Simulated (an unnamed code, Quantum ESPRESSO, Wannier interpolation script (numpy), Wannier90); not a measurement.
# Li3Bi: spin Hall conductivity from Wannier functions

Aim: the intrinsic spin Hall conductivity of Li3Bi and its change with filling.

Method: PBEsol, plane waves, spinors with spin–orbit coupling; Wannier interpolation on the unnamed code's states.

This is a report of a sequence of runs, with most program output left out.

## Step 1: Starting point

The structure is cubic, space group Fm-3m (No. 225). Conventional cell: a = 6.691 Å, b = 6.691 Å, c = 6.691 Å, α = 90.00°, β = 90.00°, γ = 90.00°. Nearest to Li lie 4 Bi at 2.90 Å and 4 Li at 2.90 Å. Nearest to Li lie 8 Li at 2.90 Å. Bi has 8 Li at 2.90 Å nearest. Farther neighbours are not listed.

The cell is taken from the Materials Project. The cell comes from a database of computed structures and need not be a phase that has been made.

## Step 2: The state with spin–orbit coupling

A spin Hall current needs spin–orbit coupling here, so the states are spinors from the start. The run fixes the density and the energy scale for the windows of the Wannier step. A path through the zone is solved too, as a test for the model.

File input.yaml:

```yaml
crystal:
  lattice:
    - [0.0, 3.3454961995, 3.3454961995]
    - [3.3454961995, 0.0, 3.3454961995]
    - [3.3454961995, 3.3454961995, 0.0]
  atoms:
    - { symbol: Li, position: [0.75, 0.75, 0.75] }
    - { symbol: Li, position: [0.5, 0.5, 0.5] }
    - { symbol: Li, position: [0.25, 0.25, 0.25] }
    - { symbol: Bi, position: [0.0, 0.0, 0.0] }
kpoints:
  mp_grid: { grid: [5, 5, 5] }
  band_path:
    path:
      - [0.0, 0.0, 0.0]
      - [0.5, 0.0, 0.5]
      - [0.625, 0.25, 0.625]
      - [0.375, 0.375, 0.75]
      - [0.0, 0.0, 0.0]
      - [0.5, 0.5, 0.5]
    npoints: 15
scf:
  occupations: { method: fermi_dirac, width: 0.05 }
  n_extra_bands: 26
  max_iter: 120
hamiltonian:
  xc: pbesol
magnetization:
  noncollinear: true
  spin_orbit: true
output:
  write_bands: true
  eigenvalues: true
checkpoint:
  write: ck
```

Launch:

```console
$ dft run input.yaml --threads 4 --pin off --max-ram 9216MiB --backend cpu --events-out ev --progress --plain --runs-dir out
```

Wall time 14 s (4 threads of Arm Neoverse V1, shared host); peak memory 0.63 GiB.

Read from the output:

```yaml
fermi_energy: 6.533 eV
```

The run, held to time reversal, converged; its Fermi energy lies at 6.53 eV on this program's zero.

## Step 3: Wannier functions

Hall sums need up to millions of k-points, far too many to solve directly. Wannier functions carry the Hamiltonian from a coarse mesh to any point. States in the frozen window are kept exactly on the mesh, and the wide outer window gives the s and p orbitals states to project on.

Trial orbitals: Li 2s, Li 2p, Bi 6s and Bi 6p (32 spinor functions). The windows are counted from the Fermi energy of the run before: outer to 35.3 eV above it, frozen to 2.0 eV.

input.yaml, the sections that differ from step 2:

```yaml
kpoints:
  mp_grid: { grid: [5, 5, 5] }
checkpoint:
  read: ck
output:
  wannier:
    kmesh: [3, 3, 3]
    projections:
      - { species: Li, l: s, shell: 2 }
      - { species: Li, l: p, shell: 2 }
      - { species: Bi, l: s, shell: 6 }
      - { species: Bi, l: p, shell: 6 }
    seedname: w
    disentanglement: { window: [-4.77, 41.82], frozen_window: [-4.77, 8.53] }
# crystal, scf, hamiltonian, magnetization: as in step 2
```

It took 15 s on 4 threads; peak memory 0.78 GiB.

The run wrote the overlaps, projections and energies for the next step.

## Step 4: Sums over the zone

The spin Berry curvature peaks sharply where spin–orbit coupling splits states near the Fermi energy, so the sum is repeated on finer meshes, and a temperature smooths the occupation step.

A script picks the subspace from the projections, lowers the spread by a short descent, and takes spin and orbital operators from the orthonormalised projections. Pairs of states closer than 0.02 eV are damped in the spin and orbital sums (the key broadening serves the optics alone). Meshes are rounded to multiples of the Wannier mesh, and the results are averaged over the point group, which imposes its zeros and equalities. The tops of the windows are set anew from the energies on the Wannier mesh. The key l_leaves_out drops the listed p shells from the orbital operator. 

File berry.in:

```
seed = w
model = projections
fermi_energy = 6.53304
temperature = 100
threads = 4
electrons = 8
meshes = 24 24 24  54 54 54  81 81 81
reduce_mesh = true
outer_window = -4.77 38.98
frozen_window = -4.77 8.53
subspace_iterations = 15
spread_steps = 150
start = atomic
l_leaves_out = 4 5 6  # p shells of the metals
broadening = 0.1
bands_file = bands.tsv
path = 0 0 0  0.5 0 0.5  0.625 0.25 0.625  0.375 0.375 0.75  0 0 0  0.5 0.5 0.5
check_window = 1.5
```

Launch:

```console
$ python berry.py berry.in
```

It took 28 s on 4 threads; peak memory 0.31 GiB.

The model misses the run's bands near the Fermi energy by more than 50 meV r.m.s. or 400 meV, so its sums are not taken as properties.

Read from the output:

```yaml
least_singular_value_of_the_projections: 0.1180
miss_along_the_path_near_the_fermi_energy_r_m_s: 0.1094 eV
miss_along_the_path_near_the_fermi_energy_largest: 0.4064 eV
```

## Step 5: A changed input

One choice of the model is changed to see whether the results hang on it: a narrow outer window.

berry.in: that of step 4 with these lines changed.

```diff
@@ -6,5 +6,4 @@
 electrons = 8
-meshes = 24 24 24  54 54 54  81 81 81
+meshes = 24 24 24  54 54 54
 reduce_mesh = true
-outer_window = -4.77 38.98
 frozen_window = -4.77 8.53
@@ -15,2 +14,3 @@
 broadening = 0.1
+outer_window = -4.77 20.33
 bands_file = bands.tsv
```

Launch:

```console
$ python berry.py berry.in
```

The job ended after 19 s (4 threads; peak memory 0.31 GiB).

Read from the output:

```yaml
gauge_invariant_spread: 50.35 Å²
miss_along_the_path_near_the_fermi_energy_r_m_s: 0.1379 eV
miss_along_the_path_near_the_fermi_energy_largest: 0.3454 eV
total_spread: 71.01 Å²
```

The miss along the path goes from 109 to 138 meV r.m.s. That is beyond the limits, so its sums don't count.

## Step 6: Another try

One choice of the model is changed to see whether the results hang on it: a higher frozen window.

berry.in: that of step 5 with these lines changed.

```diff
@@ -8,3 +8,3 @@
 reduce_mesh = true
-frozen_window = -4.77 8.53
+outer_window = -4.77 38.98
 subspace_iterations = 15
@@ -14,3 +14,3 @@
 broadening = 0.1
-outer_window = -4.77 20.33
+frozen_window = -4.77 11.53
 bands_file = bands.tsv
```

Launch:

```console
$ python berry.py berry.in
```

Run time: 16 s. Hardware: 4 threads; peak memory 0.31 GiB; 50 s of CPU time.

Numbers from this step:

* gauge-invariant spread: 36.86 Å²
* miss along the path near the Fermi energy, r.m.s.: 0.1091 eV
* miss along the path near the Fermi energy, largest: 0.3253 eV
* total spread: 59.63 Å²

The miss along the path goes from 109 to 109 meV r.m.s. That is beyond the limits, so its sums don't count.

## Step 7: Outcome

| Item | Value |
| --- | --- |
| Hall conductivities | none obtained |

In words: No Hall value is taken from this chain: the model missed its limits, as told above.

[Logs and program files are shortened in this print: banners, set-up blocks, solver, clock and traceback lines can be left out without a mark of their own.]

[Logs are printed without paths, hosts, clocks, repeated set-up lines and the standing remarks that a program may print on its own settings, such as how far it seeks lower states.]

[Hosts, paths, dates, database ids (printed as entryN), source tags and the programs' standing remarks are cut or masked in the printed files.]

[Where a cell is said to come from a database of computed structures, the database is the Materials Project.]

[Lattice constants of own cells that a recipe calls measured were typed without a cited source.]

[This study's Quantum ESPRESSO runs used version 7.5.]
